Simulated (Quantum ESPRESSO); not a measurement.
# CaF2 (Fluorite): electronic free energy of the static lattice less the lowest against volume, fitted and tested on a withheld row

System: CaF2 (Fluorite), 1 Ca and 2 F in the cell, space group Fm-3m. From the study “CaF2 (Fluorite): a worked LO-TO splitting”.

Method: DFT PBE, scalar-relativistic, plane waves, PseudoDojo norm-conserving pseudopotentials (Quantum ESPRESSO 7.5). Settings shared by all rows: cutoff 92 Ry, 8×8×8 k-mesh, fixed occupations, SCF threshold 1.00e-12 Ry.

Each row is one run; the cell is scaled evenly and the fractional positions agree within 0.0002.

Results; the value marked ? is withheld (times on 4 MPI ranks of Intel Xeon 6975P-C (Granite Rapids), shared host):

```csv
volume (Å³/atom),electronic free energy of the static lattice less the lowest (meV/atom),time
13.061,13.64,8.2 s
13.477,?,8.4 s
13.894,0.00,8.5 s
14.311,2.87,9.3 s
14.728,10.91,10 s
```

Q: What electronic free energy of the static lattice less the lowest should the row at volume = 13.477 Å³/atom hold? Fit a suitable law to the other rows.

**Law.** Energy against volume follows the Birch–Murnaghan form, which is a polynomial in the Eulerian strain: second order (which fixes B′ at 4), a parabola in t = (V/13.894)^(−2/3) − 1. In symbols, E = c0 + c1 t + c2 t², with electronic free energy of the static lattice less the lowest in meV/atom.

**Fit.** Least squares on 4 rows gives c0 = 0.019356, c1 = 3.7542 and c2 = 7601.68.

```csv
volume (Å³/atom),t,computed,fit,computed − fit
13.061,0.042079,13.64,13.637,0.003
13.894,0,0.00,0.019,-0.019
14.311,-0.019521,2.87,2.843,0.027
14.728,-0.038117,10.91,10.921,-0.011
```

The slope vanishes at t = -2.47e-4, so the minimum lies at V = 13.894 × (1 + t)^(−3/2) = 13.9 Å³/atom. There B = V d²E/dV² = (4/9)(1 + t)² (d²E/dt²) / V = 77.9 GPa.

**Prediction.** At volume = 13.477 Å³/atom, t = 0.020523, so the law predicts 3.298 meV/atom. The computed value is 3.23 meV/atom, 0.068 below the prediction. The row lies between fitted rows, so this is an interpolation.

[Host names and launcher messages were left out of these logs when they were recorded.]

[Logs are printed without paths, hosts, clocks, repeated set-up lines and the standing remarks that a program may print on its own settings, such as how far it seeks lower states.]

[Hosts, paths, dates, database ids (printed as entryN), source tags and the programs' standing remarks are cut or masked in the printed files.]
